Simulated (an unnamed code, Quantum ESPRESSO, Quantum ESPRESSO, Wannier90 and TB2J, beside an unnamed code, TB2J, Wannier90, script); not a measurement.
**HfCo: exchange couplings from Wannier functions**

How far can couplings from a Wannier model of HfCo be trusted?

Method: PBE, plane waves, collinear spins, in Quantum ESPRESSO, Wannier90 and TB2J, beside the unnamed code.

This account leaves out most program logs.

In doubt: warnings of the run leave room for a lower electronic state (step 9), so energies may not be the lowest and differences between runs may mislead.

**1. Set-up**

The structure is cubic, space group Pm-3m (No. 221). Conventional cell: a = 3.164 Å, b = 3.164 Å, c = 3.164 Å, α = 90.00°, β = 90.00°, γ = 90.00°. Nearest to Hf lie 8 Co at 2.74 Å. Nearest to Co lie 8 Hf at 2.74 Å. Farther neighbours are not listed.

The cell is taken from the Crystallography Open Database. 

**2. Self-consistent run**

Isotropic couplings come from the two spin channels of a collinear state, so this run has no spin–orbit coupling. It also sets the energy scale for the windows.

Starting order: signs +− on the magnetic atoms.

The input, scf.in:

```
&control
  calculation = 'scf', prefix = 'w', outdir = './tmp', pseudo_dir = './pseudo'
/
&system
  ibrav = 0, nat = 4, ntyp = 3
  ecutwfc = 98
  occupations = 'smearing', smearing = 'fd', degauss = 0.003675
  nbnd = 55
  nspin = 2
  starting_magnetization(2) = 0.176
  starting_magnetization(3) = -0.176
/
&electrons
  conv_thr = 1e-09, mixing_beta = 0.4, mixing_mode = 'TF', electron_maxstep = 100
/
CELL_PARAMETERS angstrom
 3.16400000 0.00000000 0.00000000
 0.00000000 3.16400000 0.00000000
 0.00000000 0.00000000 6.32800000
ATOMIC_SPECIES
 Hf 1.0 Hf.upf
 Co1 1.0 Co.upf
 Co2 1.0 Co.upf
ATOMIC_POSITIONS crystal
 Hf 0.50000000 0.50000000 0.25000000
 Hf 0.50000000 0.50000000 0.75000000
 Co1 0.00000000 0.00000000 0.00000000
 Co2 0.00000000 0.00000000 0.50000000
K_POINTS automatic
 7 7 4 0 0 0
```

Run with:

```sh
$ OMP_NUM_THREADS=1 mpirun -n 2 pw.x -nk 2 -in scf.in > scf.out
```

Numbers from this step:

| Quantity | Value |
| --- | --- |
| Fermi energy | 17.07 eV |
| magnetization | 0 μB |
| absolute magnetization | 1.64 μB |

Spin moment in the sphere by atom:

```
atom  spin moment in the sphere (μB)
 Hf1                           0.000
 Hf2                           0.000
 Co3                           0.766
 Co4                          -0.766
```

The largest moment ends at 0.77 μB, far under the largest typed one.

**3. States on the Wannier mesh**

This interface needs every point of a uniform mesh, without symmetry, and many empty states for the outer window.

The input, nscf.in:

```
&control
  calculation = 'nscf', prefix = 'w', outdir = './tmp', pseudo_dir = './pseudo', verbosity = 'low'
/
&system
  ibrav = 0, nat = 4, ntyp = 3
  ecutwfc = 98
  occupations = 'smearing', smearing = 'fd', degauss = 0.003675
  nbnd = 90
  nspin = 2
  starting_magnetization(2) = 0.176
  starting_magnetization(3) = -0.176
  nosym = .true., noinv = .true.
/
&electrons
  conv_thr = 1e-09, mixing_beta = 0.4, mixing_mode = 'TF', electron_maxstep = 100, diago_full_acc = .true.
/
CELL_PARAMETERS angstrom
 3.16400000 0.00000000 0.00000000
 0.00000000 3.16400000 0.00000000
 0.00000000 0.00000000 6.32800000
ATOMIC_SPECIES
 Hf 1.0 Hf.upf
 Co1 1.0 Co.upf
 Co2 1.0 Co.upf
ATOMIC_POSITIONS crystal
 Hf 0.50000000 0.50000000 0.25000000
 Hf 0.50000000 0.50000000 0.75000000
 Co1 0.00000000 0.00000000 0.00000000
 Co2 0.00000000 0.00000000 0.50000000
K_POINTS crystal
48
 0.0000000000 0.0000000000 0.0000000000 0.02083333
 0.0000000000 0.0000000000 0.3333333333 0.02083333
 0.0000000000 0.0000000000 0.6666666667 0.02083333
 ... (the rest of the uniform mesh)
```

Run with:

```sh
$ OMP_NUM_THREADS=1 mpirun -n 2 pw.x -nk 2 -in nscf.in > nscf.out
```

**4. The interface to Wannier90, spin up**

Overlaps and projections are written for Wannier90; the same call with spin_component = 'down' serves the other channel.

The input, pw2wan.in:

```
&inputpp
  outdir = './tmp', prefix = 'w', seedname = 'w_up'
  write_mmn = .true., write_amn = .true., spin_component = 'up'
/
```

Run with:

```sh
$ OMP_NUM_THREADS=1 mpirun -n 2 pw2wannier90.x -in pw2wan.in > pw2wannier90_up.out
```

**5. Wannier90, spin up**

The subspace is chosen for smoothness across the zone with the frozen states kept; with no localisation steps the functions are the projections of the trial orbitals on that subspace.

The input, w_up.win:

```
num_wann = 36
num_bands = 74
exclude_bands = 1-16
dis_win_max = 60.64
dis_froz_max = 20.07
dis_num_iter = 100
dis_conv_tol = 1e-7
dis_mix_ratio = 0.8
num_iter = 0
conv_tol = 1e-6
conv_window = 4
num_print_cycles = 50
guiding_centres = true
write_hr = true
write_xyz = true
begin projections
f=0.500000,0.500000,0.250000:s;p;d
f=0.500000,0.500000,0.750000:s;p;d
f=0.000000,0.000000,0.000000:s;p;d
f=0.000000,0.000000,0.500000:s;p;d
end projections
begin unit_cell_cart
ang
 3.16400000 0.00000000 0.00000000
 0.00000000 3.16400000 0.00000000
 0.00000000 0.00000000 6.32800000
end unit_cell_cart
begin atoms_frac
Hf 0.50000000 0.50000000 0.25000000
Hf 0.50000000 0.50000000 0.75000000
Co 0.00000000 0.00000000 0.00000000
Co 0.00000000 0.00000000 0.50000000
end atoms_frac
mp_grid = 4 4 3
begin kpoints
 0.0000000000 0.0000000000 0.0000000000
 0.0000000000 0.0000000000 0.3333333333
 0.0000000000 0.0000000000 0.6666666667
 ... (the rest of the uniform mesh)
end kpoints
```

Run with:

```sh
$ OMP_NUM_THREADS=1 mpirun -n 2 wannier90.x w_up > wannier90_up.out
```

Read from the output:

| Item | Value |
| --- | --- |
| gauge-invariant spread | 28.64 Å² |
| diagonal spread | 4.69e-6 Å² |
| off-diagonal spread | 22.01 Å² |
| total spread | 50.65 Å² |

Interpolated by postw90 (geninterp) along a path through the zone, the model misses the run's bands near the Fermi energy by 14 meV r.m.s. (96 meV at most).

**6. Wannier90, spin down**

w_dn.win is the same file as w_up.win; the overlaps are those of the other spin channel.

Run with:

```sh
$ OMP_NUM_THREADS=1 mpirun -n 2 wannier90.x w_dn > wannier90_dn.out
```

This step gave:

```yaml
gauge_invariant_spread: 28.64 Å²
diagonal_spread: 4.69e-6 Å²
off_diagonal_spread: 22.01 Å²
total_spread: 50.65 Å²
```

Interpolated by postw90 (geninterp) along a path through the zone, the model misses the run's bands near the Fermi energy by 14 meV r.m.s. (96 meV at most).

**7. Couplings by TB2J, mesh 5×5×3**

TB2J builds Green's functions from the two spin models and rotates the on-site exchange splitting of each magnetic atom.

Run with:

```sh
$ OMP_NUM_THREADS=1 wann2J.py --posfile POSCAR --efermi 17.0664 --kmesh 5 5 3 --elements Co --prefix_up w_up --prefix_down w_dn --emin -9.4 --nz 60 --rcut 8 --np 1 --output_path TB2J_results > tb2j.out
```

exchange.out, its first lines:

```text
==========================================================================================
Information:
Exchange parameters generated by TB2J 0.9.22
 Input from collinear Wannier90 data.
 Tight binding data from ./.
 Prefix of wannier function files:w_up and w_dn.
Warning: Please check if the noise level of Wannier function Hamiltonian to make sure it is much smaller than the exchange values.

Wannier90 WS interpolation: global ndegen Wigner-Seitz weights (scheme 1).

==========================================================================================
Cell (Angstrom):
3.16400000  0.00000000  0.00000000
0.00000000  3.16400000  0.00000000
0.00000000  0.00000000  6.32800000

==========================================================================================
Atoms:
(Note: charge and magmoms only count the wannier functions.)
Atom number        x             y             z       w_charge  w_magmom
Hf1             1.58200000    1.58200000    1.58200000    2.8557   -0.0000
Hf2             1.58200000    1.58200000    4.74600000    2.8557   -0.0000
Co1             0.00000000    0.00000000    0.00000000   10.3024    0.7496
Co2             0.00000000    0.00000000    3.16400000   10.3025   -0.7496
Total                                                    26.3163    0.0000

==========================================================================================
Orbitals used in decomposition:
The name of the orbitals for the decomposition:
Co1 : ['orb_1', 'orb_2', 'orb_3', 'orb_4', 'orb_5', 'orb_6', 'orb_7', 'orb_8', 'orb_9']
Co2 : ['orb_1', 'orb_2', 'orb_3', 'orb_4', 'orb_5', 'orb_6', 'orb_7', 'orb_8', 'orb_9']

==========================================================================================
Exchange:
    i      j          R        J_iso(meV)          vector          distance(A)
----------------------------------------------------------------------------------------
   Co1   Co1   ( -1,   0,   0)  3.2889   (-3.164,  0.000,  0.000)  3.164
J_iso:  3.2889
Combined J tensor (meV) [J = Jiso*I + DMI_antisymmetric + Jani_symmetric]:
[[3.289 0.    0.   ]
 [0.    3.289 0.   ]
 [0.    0.    3.289]]
----------------------------------------------------------------------------------------
   Co2   Co2   ( -1,   0,   0)  3.2887   (-3.164,  0.000,  0.000)  3.164
J_iso:  3.2887
Combined J tensor (meV) [J = Jiso*I + DMI_antisymmetric + Jani_symmetric]:
[[3.289 0.    0.   ]
 [0.    3.289 0.   ]
 [0.    0.    3.289]]
----------------------------------------------------------------------------------------
   Co1   Co1   (  0,  -1,   0)  3.2889   ( 0.000, -3.164,  0.000)  3.164
J_iso:  3.2889
Combined J tensor (meV) [J = Jiso*I + DMI_antisymmetric + Jani_symmetric]:
[[3.289 0.    0.   ]
 [0.    3.289 0.   ]
 [0.    0.    3.289]]
----------------------------------------------------------------------------------------
   Co2   Co2   (  0,  -1,   0)  3.2887   ( 0.000, -3.164,  0.000)  3.164
J_iso:  3.2887
Combined J tensor (meV) [J = Jiso*I + DMI_antisymmetric + Jani_symmetric]:
```

**8. Couplings by TB2J, mesh 7×7×5**

A finer mesh tests the convergence of the sums.

Run with:

```sh
$ OMP_NUM_THREADS=1 wann2J.py --posfile POSCAR --efermi 17.0664 --kmesh 7 7 5 --elements Co --prefix_up w_up --prefix_down w_dn --emin -9.4 --nz 60 --rcut 8 --np 1 --output_path TB2J_results > tb2j.out
```

From the coarser to the finer mesh the mean of the nearest shell goes from 3.29 to 1.89 meV, so these sums are not converged.

**9. The force theorem without a model**

The same theorem can be summed over the plane-wave states with the whole exchange field, which needs no model and serves as the reference.

The input, input.yaml:

```yaml
crystal:
  lattice:
    - [3.164, 0.0, 0.0]
    - [0.0, 3.164, 0.0]
    - [0.0, 0.0, 6.328]
  atoms:
    - { symbol: Hf, position: [0.5, 0.5, 0.25] }
    - { symbol: Hf, position: [0.5, 0.5, 0.75] }
    - { symbol: Co, position: [0.0, 0.0, 0.0], spin: 2.0 }
    - { symbol: Co, position: [0.0, 0.0, 0.5], spin: -2.0 }
magnetization:
  spin_polarized: true
kpoints:
  mp_grid: { grid: [7, 7, 4] }
scf:
  occupations: { method: fermi_dirac, width: 0.1 }
  max_iter: 120
hamiltonian:
  xc: pbe
output:
  eigenstates:
    nscf_kmesh: { grid: [8, 8, 4] }
    top_band: c129
    exchange_couplings: { magnetic: [{ species: Co }], moments: rigid }
```

Run with:

```sh
$ dft run input.yaml --threads 2 --pin off --max-ram 5120MiB --backend cpu --events-out ev --progress --plain --runs-dir out
```

Run time: 93 s. Hardware: 2 threads; peak memory 0.99 GiB.

Both sets by shell (meV; means, or a range where the pairs of a shell differ clearly):

```
         pair  distance (Å)  pairs              TB2J     without a model
        Co-Co         3.164      8              1.89                2.12
Co-Co opposed         3.164      4  -0.0146 to 0.009               0.641
        Co-Co         4.475      8             0.540               0.901
Co-Co opposed         4.475     16             0.499               0.856
Co-Co opposed         5.480     16            0.0291               0.153
        Co-Co         6.328     12    -1.16 to 0.621   -0.726 to -0.0655
        Co-Co         7.075     32   0.0637 to 0.142  -0.00954 to 0.0791
Co-Co opposed         7.075     16             0.158              0.0832
```

**10. Summary of results**

```
J of Co-Co at 3.164 Å, TB2J (E = −Σ J e·e, ordered pairs) : 1.89 meV
J of Co-Co at 3.164 Å, without a model                    : 2.12 meV
r.m.s. difference over the listed pairs                   : 41 % of the reference
```

For the strongest shell of the reference, Co-Co at 3.164 Å, TB2J gives 1.89 meV and the sum without a model 2.12 meV; over all listed pairs the two differ by 41 % of the reference (r.m.s.). The TB2J set misses by more than a quarter, so it isn't confirmed. TB2J takes the on-site part of the exchange splitting and leaves out spin-dependent hoppings, so its couplings hang on the Wannier functions; known faults of TB2J with misplaced Wannier centres can add to a miss. The reference is free of that choice, but its convergence in the mesh wasn't tested. Potentials (norm-conserving and PAW), meshes and smearings (0.05 and 0.1 eV) differ too, and the largest site moments are 0.77 and 0.69 μB. Both rotate rigid moments at a frozen potential, which can miss size and sign. The typed state was kept; it was not shown to be the lowest, and a real sample may order otherwise.

[Logs and program files are shortened in this print: banners, set-up blocks, solver, clock and traceback lines can be left out without a mark of their own.]

[Logs are printed without paths, hosts, clocks, repeated set-up lines and the standing remarks that a program may print on its own settings, such as how far it seeks lower states.]

[Hosts, paths, dates, database ids (printed as entryN), source tags and the programs' standing remarks are cut or masked in the printed files.]

[Where a cell is said to come from a database of computed structures, the database is the Materials Project.]

[Lattice constants of own cells that a recipe calls measured were typed without a cited source.]

[This study's Quantum ESPRESSO runs used version 7.5.]
